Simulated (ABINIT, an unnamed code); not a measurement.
**A GW chain in ABINIT: AlBiO3 (R3c)**

Aim: the G0W0 gap of AlBiO3 (R3c) on LDA, step by step.

Main program and level: ABINIT 10.8.3; LDA and many-body steps on it, plane waves.

This is a report of a sequence of runs, with most program output left out.

### Step 1. Starting point

Symmetry: R3c, No. 161, trigonal system. Conventional cell: a = 5.415 Å, b = 5.415 Å, c = 13.429 Å, α = 90.00°, β = 90.00°, γ = 120.00°. Al has 6 O at 1.90 to 2.00 Å nearest. Nearest to Bi lie 6 O at 2.35 to 2.48 Å. Nearest to O lie 2 Al at 1.90 to 2.00 Å and 2 Bi at 2.35 to 2.48 Å. Farther neighbours and most contacts between anions are not listed.

The cell and positions are those that the Materials Project relaxed with its own functionals (PBE, PBE+U or r2SCAN), kept fixed. Spin-orbit coupling is left out unless a step names it.

### Step 2. Ground state

This step: ABINIT 10.8.3; DFT, LDA, plane waves, norm-conserving pseudopotentials.

The ground-state density comes first.

Contents of run.abi:

```
acell 3*1.0 Angstrom
rprim 
  2.707567034593 1.563214556293 4.476274562592
  -2.707567034593 1.563214556293 4.476274562592
  0.000000000000 -3.126429112520 4.476274562616
ntypat 3
znucl 13 83 8
natom 10
typat 1 1 2 2 3 3 3 3 3 3
xred 
  0.278610000000 0.278610000000 0.278610000000
  0.778610000000 0.778610000000 0.778610000000
  0.005585000000 0.005585000000 0.005585000000
  0.505585000000 0.505585000000 0.505585000000
  0.549875000000 0.084381000000 0.985051000000
  0.049875000000 0.485051000000 0.584381000000
  0.985051000000 0.549875000000 0.084381000000
  0.485051000000 0.584381000000 0.049875000000
  0.584381000000 0.049875000000 0.485051000000
  0.084381000000 0.985051000000 0.549875000000
pp_dirpath "pseudos"
pseudos "Al.upf, Bi.upf, O.upf"
ecut 42
ngkpt 6 6 6
nshiftk 1
shiftk 0 0 0
kptopt 1
chksymbreak 0
nband 53
occopt 1
tolvrs 1e-10
nstep 60
prtwf 0
optforces 0
optstress 0
indata_prefix "in"
outdata_prefix "out"
tmpdata_prefix "tmp"
```

Run with:

```
OMP_NUM_THREADS=1 mpirun -n 4 abinit run.abi > log
```

It took 3.7 min on 4 MPI ranks of Arm Neoverse V1, shared host; peak memory 0.74 GiB.

Numbers from this step:

```yaml
total_energy: -15471.2363 eV
gap: 2.829 eV
k_of_the_valence_top: 0.5, 0.5, 0.1667
k_of_the_conduction_bottom: 0.5, 0.5, 0
least_direct_gap: 2.979 eV
```

The gap is indirect, with the least direct gap 0.15 eV higher.

### Step 3. Bands along the symmetry lines

The cheap functional maps the bands first; the places of the edges decide which points the dearer methods must see.

Edit run.abi of step 2 so:

```diff
@@ -23,14 +23,45 @@
 ecut 42
-ngkpt 6 6 6
-nshiftk 1
-shiftk 0 0 0
-kptopt 1
-chksymbreak 0
-nband 53
-occopt 1
-tolvrs 1e-10
-nstep 60
+iscf -2
+irdden 1
+kptopt 0
+nkpt 31
+kpt 
+  0.00000000 0.00000000 0.00000000
+  0.12500000 0.12500000 0.12500000
+  0.25000000 0.25000000 0.25000000
+  0.37500000 0.37500000 0.37500000
+  0.50000000 0.50000000 0.50000000
+  0.56300731 0.43699269 0.50000000
+  0.62601461 0.37398539 0.50000000
+  0.68902192 0.31097808 0.50000000
+  0.75202923 0.24797077 0.50000000
+  0.50000000 -0.24797077 0.24797077
+  0.50000000 -0.18597808 0.18597808
+  0.50000000 -0.12398539 0.12398539
+  0.50000000 -0.06199269 0.06199269
+  0.50000000 0.00000000 0.00000000
+  0.37500000 0.00000000 0.00000000
+  0.25000000 0.00000000 0.00000000
+  0.12500000 0.00000000 0.00000000
+  0.00000000 0.00000000 0.00000000
+  0.09349635 -0.09349635 0.00000000
+  0.18699269 -0.18699269 0.00000000
+  0.28048904 -0.28048904 0.00000000
+  0.37398539 -0.37398539 -0.00000000
+  0.62601461 0.00000000 0.37398539
+  0.59451096 0.00000000 0.40548904
+  0.56300730 0.00000000 0.43699269
+  0.53150365 0.00000000 0.46849635
+  0.50000000 0.00000000 0.50000000
+  0.37500000 0.00000000 0.37500000
+  0.25000000 0.00000000 0.25000000
+  0.12500000 0.00000000 0.12500000
+  0.00000000 0.00000000 0.00000000
+istwfk *1
+nband 51
+nbdbuf 2
+tolwfr 1e-08
+nstep 40
 prtwf 0
-optforces 0
-optstress 0
+prtvol 0
 indata_prefix "in"
```

Wall time 1.7 min (4 MPI ranks); peak memory 0.6 GiB.

This step gave:

```
gap                        : 2.861 eV
k of the valence top       : 0.25, 0, 0.25
k of the conduction bottom : 0.5, 0, 0.5
least direct gap           : 2.979 eV
```

The gap is 2.861 eV, +0.032 eV from the run before at this level.

Electronic bands along the path, in eV, zero at the top of the highest filled band:

```
     point  band 41  band 42  band 43  band 44  band 45  band 46  band 47  band 48
         Γ    -0.93    -0.39    -0.39    -0.24     6.02     6.02     6.26     6.40
   halfway    -0.69    -0.66    -0.66    -0.23     4.96     4.96     5.81     5.81
         T    -1.00    -1.00    -0.18    -0.18     3.41     3.41     5.86     5.86
   halfway    -1.13    -1.13    -0.10    -0.10     3.73     3.73     5.14     5.14
        H2    -1.13    -1.13    -0.35    -0.35     3.84     3.84     5.13     5.13
jump to H0    -1.13    -1.13    -0.35    -0.35     3.84     3.84     5.13     5.13
   halfway    -0.96    -0.96    -0.50    -0.50     3.78     3.78     5.18     5.18
         L    -0.96    -0.96    -0.47    -0.47     3.61     3.61     5.56     5.56
   halfway    -1.00    -0.55    -0.54    -0.07     4.76     5.01     5.89     6.00
         Γ    -0.93    -0.39    -0.39    -0.24     6.02     6.02     6.26     6.40
   halfway    -1.08    -0.69    -0.58    -0.09     4.47     4.91     5.40     5.79
        S0    -1.11    -0.74    -0.59    -0.37     3.35     4.33     4.90     5.18
jump to S2    -1.11    -0.74    -0.59    -0.37     3.35     4.33     4.90     5.18
   halfway    -1.12    -0.80    -0.69    -0.17     2.99     4.67     4.70     5.19
         F    -1.14    -0.88    -0.72    -0.12     2.86     4.57     4.87     5.17
   halfway    -1.07    -0.77    -0.72     0.00     4.37     5.40     5.53     5.78
         Γ    -0.93    -0.39    -0.39    -0.24     6.02     6.02     6.26     6.40
```

### Step 4. Empty states on the mesh, 2×2×2 mesh, 107 bands

The sums over transitions need many empty states on a uniform mesh; this step solves for them.

Contents of run.abi:

```
acell 3*1.0 Angstrom
rprim 
  2.707567034593 1.563214556293 4.476274562592
  -2.707567034593 1.563214556293 4.476274562592
  0.000000000000 -3.126429112520 4.476274562616
ntypat 3
znucl 13 83 8
natom 10
typat 1 1 2 2 3 3 3 3 3 3
xred 
  0.278610000000 0.278610000000 0.278610000000
  0.778610000000 0.778610000000 0.778610000000
  0.005585000000 0.005585000000 0.005585000000
  0.505585000000 0.505585000000 0.505585000000
  0.549875000000 0.084381000000 0.985051000000
  0.049875000000 0.485051000000 0.584381000000
  0.985051000000 0.549875000000 0.084381000000
  0.485051000000 0.584381000000 0.049875000000
  0.584381000000 0.049875000000 0.485051000000
  0.084381000000 0.985051000000 0.549875000000
pp_dirpath "pseudos"
pseudos "Al.upf, Bi.upf, O.upf"
ecut 42
ngkpt 2 2 2
nshiftk 1
shiftk 0 0 0
kptopt 1
chksymbreak 0
iscf -2
irdden 1
istwfk *1
nband 107
nbdbuf 8
tolwfr 1e-09
nstep 60
prtvol 0
indata_prefix "in"
outdata_prefix "out"
tmpdata_prefix "tmp"
```

It took 43 s on 4 MPI ranks; peak memory 0.46 GiB; 2.9 min of CPU time.

Numbers from this step:

```yaml
gap: 2.979 eV
k_of_the_valence_top: 0.5, 0.5, 0
k_of_the_conduction_bottom: 0.5, 0.5, 0
least_direct_gap: 2.979 eV
k_points_computed: 4
lowest_point_of_the_top_converged_band_above_the_valence_top: 29.18 eV
```

On this mesh the gap is 2.979 eV. The earlier step found 2.829 eV, so this mesh misses an edge.

### Step 5. Screening, 2×2×2 mesh, 99 bands, screening to 98 eV

The RPA dielectric matrix is built and inverted for each q.

This step: RPA screening on LDA, plane waves, norm-conserving pseudopotentials.

Edit run.abi of step 4 so:

```diff
@@ -28,10 +28,11 @@
 chksymbreak 0
-iscf -2
-irdden 1
 istwfk *1
-nband 107
-nbdbuf 8
-tolwfr 1e-09
-nstep 60
-prtvol 0
+occopt 1
+irdwfk 1
+optdriver 3
+nband 99
+ecuteps 3.6
+inclvkb 2
+awtr 1
+symchi 1
 indata_prefix "in"
```

Elapsed: 44 s, on 4 MPI ranks; peak memory 1.8 GiB.

This step gave:

```
ε∞ with local fields, on this mesh, along the program's q direction : 7.629
the same without local fields                                       : 8.397
plasma frequency                                                    : 32.67 eV
plane waves in the screening matrix                                 : 259
```

Local fields lower ε∞ by 9 %. On a Γ-centred mesh this coarse the value itself is usually too large, while a short band sum pulls it down.

### Step 6. Self-energy, 2×2×2 mesh, 99 bands, screening to 98 eV

The self-energy is evaluated for the states that the input lists, and the levels follow from it, in one-shot runs by the linearised quasiparticle equation.

This step: G0W0 on LDA, plane waves, norm-conserving pseudopotentials.

Edit run.abi of step 5 so:

```diff
@@ -31,8 +31,17 @@
 irdwfk 1
-optdriver 3
+optdriver 4
 nband 99
+gwcalctyp 0
+ecutsigx 42
+symsigma 1
+nkptgw 2
+kptgw 
+  0.5000000000 0.5000000000 0.0000000000
+  0.0000000000 0.0000000000 0.0000000000
+bdgw 
+  43 46
+  42 46
 ecuteps 3.6
-inclvkb 2
-awtr 1
-symchi 1
+irdscr 1
+ppmodel 1
 indata_prefix "in"
```

Wall time 9.3 s (4 MPI ranks); peak memory 1.2 GiB; 37 s of CPU time.

Numbers from this step:

- G0W0 gap on the points computed: 3.978 eV
- starting gap on the mesh: 2.979 eV
- k of the valence top: 0.5, 0.5, 0
- k of the conduction bottom: 0.5, 0.5, 0
- Z at the valence top: 0.794
- Z at the conduction bottom: 0.836
- least direct G0W0 gap on the computed points: 3.978 eV

The gap on the mesh goes from 2.98 eV to 3.98 eV, a correction of +1.00 eV. The start differs from the 2.83 eV found before because the two sample other k points.

Limits: finite bands, cutoff and mesh; no spin-orbit coupling; coarse k mesh. v1 is the top filled band, c1 the lowest empty one. The levels before and after the correction (eV, zero at the valence-band top of each column):

```
           conduction bottom  valence top
Kohn-Sham               2.98         0.00
     G0W0               3.98         0.00
```

```
                    level  energy (eV)
Kohn-Sham  (0.5 0.5 0) v2       -0.602
Kohn-Sham  (0.5 0.5 0) v1        0.000
Kohn-Sham  (0.5 0.5 0) c1        2.979
Kohn-Sham  (0.5 0.5 0) c2        4.689
     G0W0  (0.5 0.5 0) v2       -0.755
     G0W0  (0.5 0.5 0) v1        0.000
     G0W0  (0.5 0.5 0) c1        3.978
     G0W0  (0.5 0.5 0) c2        5.967
```

### Step 7. Where the time went

Times are wall times on 4 MPI ranks of Arm Neoverse V1, shared host, good to a factor of about two.

```
                          step     time  share  memory (GiB)
                  ground state  3.7 min   53 %          0.74
bands along the symmetry lines  1.7 min   24 %           0.6
      empty states on the mesh     43 s   10 %          0.46
                     screening     44 s   10 %           1.8
                   self-energy    9.3 s    2 %           1.2
```

### Step 8. Outcome

```yaml
lda_gap: 2.83 eV, indirect
g0w0_gap_on_the_mesh: 3.98 eV
g0w0_gap_over_the_zone_rigid_shift: 3.83 eV
gw_settings: 2×2×2 mesh, 99 bands, screening to 98 eV, Godby-Needs plasmon pole
known_limits: not at the basis limit; no spin-orbit coupling; coarse k mesh
```

What this shows: G0W0 moves the gap on the mesh from 2.98 eV to 3.98 eV (+1.00 eV), with Z of 0.79 and 0.84 at the edges. The mesh misses the band edges by 0.15 eV in all; a rigid shift gives 3.83 eV for the zone. Local fields lower the RPA ε∞ on this mesh from 8.40 to 7.63; a Γ-centred mesh this coarse tends to raise both, most where the direct gap is narrow, while a short band sum lowers them. Only 2 of the mesh's irreducible points were corrected, so a valley elsewhere could overtake. The dearest step here is «ground state». Bands and cutoff are finite, so the gap is not at the basis limit. The miss can reach some tenths of an eV and take either sign; the mesh is an error of its own. In the G0W0 run levels were corrected at 2 k points alone, so a gap called «on the mesh» is the least over those, and an edge elsewhere would be missed. A denser mesh or path gives a starting gap of 2.83 eV: the GW mesh misses a band edge, so its gaps are not the fundamental one. The 2×2×2 mesh is coarse for this cell, which bears on the long-range parts of exchange and screening. Where an edge is built on 6p states of lead, bismuth or thallium, scalar-relativistic gaps usually stand too wide, by a few tenths to over one eV. The many-body steps are scalar-relativistic: spin-orbit coupling is not in them.

[Paths, hosts, dates, memory and timing lines, banners, echoed tables and standing remarks are left out of the program output.]

[Logs are printed without paths, hosts, clocks, repeated set-up lines and the standing remarks that a program may print on its own settings, such as how far it seeks lower states.]

[Runs of the session that timed out or met a known fault of the program may be left out.]

[Hosts, paths, dates, database ids (printed as entryN), source tags and the programs' standing remarks are cut or masked in the printed files.]

[G0W0 gaps are taken among the corrected bands and points alone; a level outside them can change the order at an edge.]

[Where the unnamed code stands beside ABINIT at settings called matched, ABINIT's density can come from a denser mesh and the files from another edition; pairs whose starting gaps differed by over 0.03 eV were left out, so agreement reads better than it is.]
